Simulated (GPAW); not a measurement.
# KCl (Sylvite): what the settings do to the optical spectrum

Settings are changed, step by step, from a base run on KCl (Sylvite).

Main program and level: GPAW 26.7.0; DFT, PBE, plane-wave PAW (GPAW data sets), scalar-relativistic, RPA, optical limit.

### 1. Set-up

The structure is cubic, space group Fm-3m (No. 225). The conventional cell has a = 6.293 Å, b = 6.293 Å, c = 6.293 Å, α = 90.00°, β = 90.00°, γ = 90.00°. K has 6 Cl at 3.15 Å nearest. Cl has 6 K at 3.15 Å nearest. Farther neighbours and most contacts between anions are not listed.

Structure file:

```xyz
2
Lattice="0.0000 3.1465 3.1465 3.1465 0.0000 3.1465 3.1465 3.1465 0.0000" Properties=species:S:1:pos:R:3 pbc="T T T"
K     0.0000    0.0000    0.0000
Cl    3.1465    3.1465    3.1465
```

### 2. Bands for the response

At the fixed density, many empty bands are solved on the mesh of the response, since the spectrum sums over them.

This step: DFT, PBE, plane-wave PAW (GPAW data sets), scalar-relativistic, bands at fixed density (GPAW 26.7.0).

File nscf.py:

```python
from ase.dft.bandgap import bandgap
from gpaw import GPAW, FermiDirac

calc = GPAW('gs.gpw').fixed_density(kpts={'size': (10, 10, 10), 'gamma': True}, nbands=60, convergence={'bands': 54},
                                    occupations=FermiDirac(0.001), txt='nscf.txt')
print('gap (eV)', bandgap(calc, output=None)[0])
print('direct gap (eV)', bandgap(calc, direct=True, output=None)[0])
print('top band over the Fermi level (eV)', min(calc.get_eigenvalues(kpt=k)[53] for k in range(len(calc.get_ibz_k_points()))) - calc.get_fermi_level())
calc.write('full.gpw', mode='all')
```

Command:

```console
$ OMP_NUM_THREADS=1 python nscf.py
```

Numbers of over 12 decimals in the logs are rounded to 6 here.

The program printed:

```text
Diagonalizing LCAO Hamiltonian
Converting LCAO to pw mode
convergence criteria:
- Maximum integral of absolute [eigenst]ate change: 4e-08 eV^2 / valence electron
maximum number of iterations: 150

SCF iterations
|iter     |      energy | eigst |  dens |
|iter:   1||             | +4.00 |       |
|iter:   2||             | +2.75 |       |
|iter:   3||             | +1.55 |       |
[...]
|iter:  14||             | -6.90 |       |
|iter:  15||             | -7.19 |       |
|iter:  16||             | -7.47c|       |
SCF steps: 16
  __  _  _
 | _ |_)|_||  |
 |__||  | ||/\| - 26.7.0

Versions:
  Python: 3.12.14
  ASE:    3.29.0
  Numpy:  2.5.5
  Scipy:  1.18.1
  Libxc:  7.0.0

Input parameters:
  mode=PW(ecut=500.0),
  convergence={'bands': 54},
  gpts=array([24, 24, 24]),
  kpts=MonkhorstPack(size=(10, 10, 10), gamma=True),
  maxiter=150,
  nbands=60,
  occupations=Occupations(name='fermi-dirac', width=0.001, fixmagmom=False),
  parallel={},
  xc=XC(name='PBE')

--- standard output ---
gap (eV) 5.193027
direct gap (eV) 5.193027
top band over the Fermi level (eV) 38.157049
```

Run time: 97 s. Hardware: 1 thread of Arm Neoverse V2, shared host; peak memory 0.23 GiB.

This step gave:

```
gap on the k-mesh      : 5.193 eV
direct gap on the mesh : 5.193 eV
```

### 3. Dielectric function, RPA

Transitions between filled and empty bands, summed over the zone, give the optical response, so mesh, band count and broadening shape it.

The induced potential is part of this response.

This step: DFT, PBE, plane-wave PAW (GPAW data sets), scalar-relativistic, RPA, optical limit (GPAW 26.7.0).

File df.py:

```python
from gpaw.response.df import DielectricFunction

df = DielectricFunction('full.gpw', frequencies={'type': 'nonlinear', 'domega0': 0.03, 'omega2': 8},
                        ecut=50,
                        eta=0.15,
                        nbands=54,
                        txt='df.txt')
for direction in ['x']:
    df.get_dielectric_function(xc='RPA', direction=direction, filename=f'df_{direction}.csv')
```

Command:

```console
$ OMP_NUM_THREADS=1 python df.py
```

The program printed:

```text
Using integrator: PointIntegrator
NonLinearFrequencyDescriptor(from 0.000 to 73.623 eV, 511 points)
Nonperiodic BCs:  [False False False]
Using integrator: PointIntegrator
NonLinearFrequencyDescriptor(from 0.000 to 73.623 eV, 511 points)
Nonperiodic BCs:  [False False False]

Calculating chi0 body with:
    Ground state adapter containing:
    Number of spins: 1
    Number of kpoints: 1000
    Number of irreducible kpoints: 47
    Number of completely occupied states: 8
    Number of partially occupied states: 8

    Linear response parametrization:
    q_c: [0.0, 0.0, 0.0]
[...]
Calculating chi0 optical extensions with:
    Ground state adapter containing:
    Number of spins: 1
    Number of kpoints: 1000
    Number of irreducible kpoints: 47
    Number of completely occupied states: 8
    Number of partially occupied states: 8

    Linear response parametrization:
    Number of frequency points: 511
    Planewave cutoff: 50.0
    Number of bands: 54
    Number of planewaves: 59
    Broadening (eta): 0.15
Integrating chi0 head and wings.

Symmetries of q_c:
    Direct symmetries (Uq -> q): 48
    Indirect symmetries (TUq -> q): 0
In total 48 allowed symmetries.

47 groups of equivalent kpoints. 95.3% reduction.

Integral kind: spectral function wings
```

Elapsed: 12 s, on 1 thread; peak memory 0.29 GiB.

This step gave:

* electronic dielectric constant ε∞, mean over x, y and z (by symmetry where fewer were run): 2.171
* main peak of Im epsilon, first axis: 8.019 eV

Values under the direct gap are tails of Lorentzian lines. Im ε, E ∥ x against photon energy; read off at these points:

```tsv
photon energy (eV)	Im ε, E ∥ x
0.000	0
0.250	8.9e-4
0.500	0.00178
0.750	0.00270
1.000	0.00366
1.250	0.00465
1.500	0.00571
1.750	0.00685
2.000	0.00808
2.250	0.00945
2.500	0.0110
2.750	0.0127
3.000	0.0147
3.250	0.0170
3.500	0.0199
3.750	0.0234
4.000	0.0279
4.250	0.0339
4.500	0.0429
4.750	0.0579
5.000	0.0928
5.250	0.185
5.500	0.415
5.750	0.398
6.000	0.626
6.250	0.599
6.500	0.696
6.750	0.942
7.000	1.16
7.250	1.32
7.500	1.89
7.750	1.80
8.000	2.64
8.250	2.23
8.500	1.87
8.750	1.59
9.000	1.33
9.250	1.03
9.500	0.916
9.750	1.05
10.000	1.34
10.250	1.92
10.500	2.19
10.750	2.21
11.000	2.31
11.103	2.34
11.250	2.19
11.500	1.91
11.750	1.51
12.000	1.06
12.250	0.896
12.500	0.791
12.750	0.782
13.000	0.708
13.250	0.729
13.500	0.785
13.750	0.753
```

### 4. Scissors of 0.4 eV

A scissors shift moves all empty bands up rigidly, as a cheap stand-in for the quasiparticle correction.

df.py: that of step 3 with these lines changed.

```diff
@@ -6,2 +6,3 @@
                         nbands=54,
+                        eshift=0.4,
                         txt='df.txt')
```

Command:

```console
$ OMP_NUM_THREADS=1 python df.py
```

The program printed:

```text
Using integrator: PointIntegrator
NonLinearFrequencyDescriptor(from 0.000 to 73.623 eV, 511 points)
Nonperiodic BCs:  [False False False]
Using integrator: PointIntegrator
NonLinearFrequencyDescriptor(from 0.000 to 73.623 eV, 511 points)
Nonperiodic BCs:  [False False False]

Calculating chi0 body with:
    Ground state adapter containing:
    Number of spins: 1
    Number of kpoints: 1000
    Number of irreducible kpoints: 47
    Number of completely occupied states: 8
    Number of partially occupied states: 8

    Linear response parametrization:
    q_c: [0.0, 0.0, 0.0]
[...]
Calculating chi0 optical extensions with:
    Ground state adapter containing:
    Number of spins: 1
    Number of kpoints: 1000
    Number of irreducible kpoints: 47
    Number of completely occupied states: 8
    Number of partially occupied states: 8

    Linear response parametrization:
    Number of frequency points: 511
    Planewave cutoff: 50.0
    Number of bands: 54
    Number of planewaves: 59
    Broadening (eta): 0.15
Integrating chi0 head and wings.

Symmetries of q_c:
    Direct symmetries (Uq -> q): 48
    Indirect symmetries (TUq -> q): 0
In total 48 allowed symmetries.

47 groups of equivalent kpoints. 95.3% reduction.

Integral kind: spectral function wings
```

Elapsed: 12 s, on 1 thread; peak memory 0.29 GiB.

Read-outs, printed or worked out from the files:

| Property | Result |
| --- | --- |
| electronic dielectric constant ε∞, mean over x, y and z (by symmetry where fewer were run) | 2.132 |
| main peak of Im epsilon, first axis | 8.415 eV |

The runs together. The Im ε by photon energy; read off at these points:

```tsv
photon energy (eV)	base run	scissors of 0.4 eV
0.00	0	0
0.50	0.00178	0.00155
1.00	0.00366	0.00317
1.50	0.00571	0.00493
2.00	0.00808	0.00692
2.50	0.0110	0.00929
3.00	0.0147	0.0122
3.50	0.0199	0.0161
4.00	0.0279	0.0217
4.50	0.0429	0.0305
5.00	0.0928	0.0483
5.50	0.415	0.123
6.00	0.626	0.409
6.50	0.696	0.696
7.00	1.16	0.880
7.50	1.89	1.14
8.00	2.64	1.86
8.39	1.98	2.64
8.50	1.87	2.54
9.00	1.33	1.86
9.50	0.916	1.26
10.00	1.34	0.963
10.50	2.19	1.54
11.00	2.31	2.24
11.10	2.34	2.23
11.50	1.91	2.34
12.00	1.06	1.87
12.50	0.791	0.999
13.00	0.708	0.793
13.50	0.785	0.692
```

ε∞ goes from 2.17 to 2.13 and the main peak goes from 8.02 to 8.42 eV, at about the same cost with the bands' step included (this step alone took 12 s, against 12 s).

The most distinct maxima of the Im ε (base run) lie at 8.03 and 11.10 eV, the highest at 8.03 eV. 

### 5. Scissors of 0.8 eV

The gap is opened by hand; the transitions move up and the static response falls.

df.py: that of step 4 with these lines changed.

```diff
@@ -6,3 +6,3 @@
                         nbands=54,
-                        eshift=0.4,
+                        eshift=0.8,
                         txt='df.txt')
```

Command:

```console
$ OMP_NUM_THREADS=1 python df.py
```

The program printed:

```text
Using integrator: PointIntegrator
NonLinearFrequencyDescriptor(from 0.000 to 73.623 eV, 511 points)
Nonperiodic BCs:  [False False False]
Using integrator: PointIntegrator
NonLinearFrequencyDescriptor(from 0.000 to 73.623 eV, 511 points)
Nonperiodic BCs:  [False False False]

Calculating chi0 body with:
    Ground state adapter containing:
    Number of spins: 1
    Number of kpoints: 1000
    Number of irreducible kpoints: 47
    Number of completely occupied states: 8
    Number of partially occupied states: 8

    Linear response parametrization:
    q_c: [0.0, 0.0, 0.0]
[...]
Calculating chi0 optical extensions with:
    Ground state adapter containing:
    Number of spins: 1
    Number of kpoints: 1000
    Number of irreducible kpoints: 47
    Number of completely occupied states: 8
    Number of partially occupied states: 8

    Linear response parametrization:
    Number of frequency points: 511
    Planewave cutoff: 50.0
    Number of bands: 54
    Number of planewaves: 59
    Broadening (eta): 0.15
Integrating chi0 head and wings.

Symmetries of q_c:
    Direct symmetries (Uq -> q): 48
    Indirect symmetries (TUq -> q): 0
In total 48 allowed symmetries.

47 groups of equivalent kpoints. 95.3% reduction.

Integral kind: spectral function wings
```

It took 12 s on 1 thread; peak memory 0.29 GiB.

Numbers from this step:

| Property | Result |
| --- | --- |
| electronic dielectric constant ε∞, mean over x, y and z (by symmetry where fewer were run) | 2.097 |
| main peak of Im epsilon, first axis | 8.820 eV |

The runs together. The Im ε by photon energy; read off at these points:

```tsv
photon energy (eV)	base run	scissors of 0.8 eV
0.000	0	0
0.250	8.9e-4	6.8e-4
0.500	0.00178	0.00136
0.750	0.00270	0.00206
1.000	0.00366	0.00277
1.250	0.00465	0.00351
1.500	0.00571	0.00429
1.750	0.00685	0.00512
2.000	0.00808	0.00599
2.250	0.00945	0.00694
2.500	0.0110	0.00797
2.750	0.0127	0.00911
3.000	0.0147	0.0104
3.250	0.0170	0.0118
3.500	0.0199	0.0134
3.750	0.0234	0.0153
4.000	0.0279	0.0175
4.250	0.0339	0.0202
4.500	0.0429	0.0235
4.750	0.0579	0.0277
5.000	0.0928	0.0334
5.250	0.185	0.0416
5.500	0.415	0.0549
5.750	0.398	0.0834
6.000	0.626	0.163
6.250	0.599	0.374
6.500	0.696	0.384
6.750	0.942	0.570
7.000	1.16	0.636
7.250	1.32	0.632
7.500	1.89	0.936
7.750	1.80	1.16
8.000	2.64	1.24
8.250	2.23	1.83
8.500	1.87	1.77
8.750	1.59	2.56
8.831	1.39	2.66
9.000	1.33	2.34
9.250	1.03	1.91
9.500	0.916	1.73
9.750	1.05	1.33
10.000	1.34	1.10
10.250	1.92	0.913
10.500	2.19	1.02
10.750	2.21	1.28
11.000	2.31	1.80
11.103	2.34	2.02
11.250	2.19	2.14
11.500	1.91	2.23
11.750	1.51	2.29
11.866	1.20	2.35
12.000	1.06	2.27
12.250	0.896	1.94
12.500	0.791	1.68
12.750	0.782	1.10
13.000	0.708	0.938
13.250	0.729	0.799
13.500	0.785	0.787
13.750	0.753	0.738
```

ε∞ goes from 2.17 to 2.10 and the main peak goes from 8.02 to 8.82 eV, at about the same cost with the bands' step included (this step alone took 12 s, against 12 s).

The most distinct maxima of the Im ε (base run) lie at 8.03 and 11.10 eV, the highest at 8.03 eV. 

### 6. Scissors of 1.2 eV

df.py: that of step 5 with these lines changed.

```diff
@@ -6,3 +6,3 @@
                         nbands=54,
-                        eshift=0.8,
+                        eshift=1.2,
                         txt='df.txt')
```

Command:

```console
$ OMP_NUM_THREADS=1 python df.py
```

The program printed:

```text
Using integrator: PointIntegrator
NonLinearFrequencyDescriptor(from 0.000 to 73.623 eV, 511 points)
Nonperiodic BCs:  [False False False]
Using integrator: PointIntegrator
NonLinearFrequencyDescriptor(from 0.000 to 73.623 eV, 511 points)
Nonperiodic BCs:  [False False False]

Calculating chi0 body with:
    Ground state adapter containing:
    Number of spins: 1
    Number of kpoints: 1000
    Number of irreducible kpoints: 47
    Number of completely occupied states: 8
    Number of partially occupied states: 8

    Linear response parametrization:
    q_c: [0.0, 0.0, 0.0]
[...]
Calculating chi0 optical extensions with:
    Ground state adapter containing:
    Number of spins: 1
    Number of kpoints: 1000
    Number of irreducible kpoints: 47
    Number of completely occupied states: 8
    Number of partially occupied states: 8

    Linear response parametrization:
    Number of frequency points: 511
    Planewave cutoff: 50.0
    Number of bands: 54
    Number of planewaves: 59
    Broadening (eta): 0.15
Integrating chi0 head and wings.

Symmetries of q_c:
    Direct symmetries (Uq -> q): 48
    Indirect symmetries (TUq -> q): 0
In total 48 allowed symmetries.

47 groups of equivalent kpoints. 95.3% reduction.

Integral kind: spectral function wings
```

It took 12 s on 1 thread; peak memory 0.29 GiB.

Read-outs, printed or worked out from the files:

| Item | Value |
| --- | --- |
| electronic dielectric constant ε∞, mean over x, y and z (by symmetry where fewer were run) | 2.064 |
| main peak of Im epsilon, first axis | 9.222 eV |

The runs together. Table of Im ε by photon energy; read off at these points:

```tsv
photon energy (eV)	base run	scissors of 1.2 eV
0.000	0	0
0.250	8.9e-4	6.0e-4
0.500	0.00178	0.00120
0.750	0.00270	0.00181
1.000	0.00366	0.00244
1.250	0.00465	0.00309
1.500	0.00571	0.00377
1.750	0.00685	0.00448
2.000	0.00808	0.00524
2.250	0.00945	0.00604
2.500	0.0110	0.00691
2.750	0.0127	0.00786
3.000	0.0147	0.00890
3.250	0.0170	0.0101
3.500	0.0199	0.0114
3.750	0.0234	0.0128
4.000	0.0279	0.0145
4.250	0.0339	0.0165
4.500	0.0429	0.0189
4.750	0.0579	0.0218
5.000	0.0928	0.0254
5.250	0.185	0.0301
5.500	0.415	0.0366
5.750	0.398	0.0463
6.000	0.626	0.0636
6.250	0.599	0.107
6.500	0.696	0.217
6.750	0.942	0.424
7.000	1.16	0.434
7.250	1.32	0.680
7.500	1.89	0.582
7.750	1.80	0.794
8.000	2.64	0.996
8.250	2.23	1.14
8.500	1.87	1.45
8.750	1.59	1.90
9.000	1.33	1.94
9.218	1.07	2.67
9.250	1.03	2.63
9.500	0.916	2.15
9.750	1.05	1.87
10.000	1.34	1.48
10.250	1.92	1.31
10.500	2.19	0.978
10.750	2.21	0.939
11.000	2.31	1.10
11.103	2.34	1.22
11.250	2.19	1.43
11.500	1.91	2.01
11.750	1.51	2.23
12.000	1.06	2.22
12.250	0.896	2.34
12.500	0.791	2.11
12.750	0.782	1.93
13.000	0.708	1.38
13.250	0.729	1.04
13.500	0.785	0.870
13.750	0.753	0.799
```

ε∞ goes from 2.17 to 2.06 and the main peak goes from 8.02 to 9.22 eV, at about the same cost with the bands' step included (this step alone took 12 s, against 12 s).

The most distinct maxima of the Im ε (base run) lie at 8.03 and 11.10 eV, the highest at 8.03 eV. 

(Continued in part 2 of 2.)

[Machine, clock and banner lines and Python warnings are left out of the logs.]

[Logs are printed without paths, hosts, clocks, repeated set-up lines and the standing remarks that a program may print on its own settings, such as how far it seeks lower states.]

[Hosts, paths, dates, database ids (printed as entryN), source tags and the programs' standing remarks are cut or masked in the printed files.]
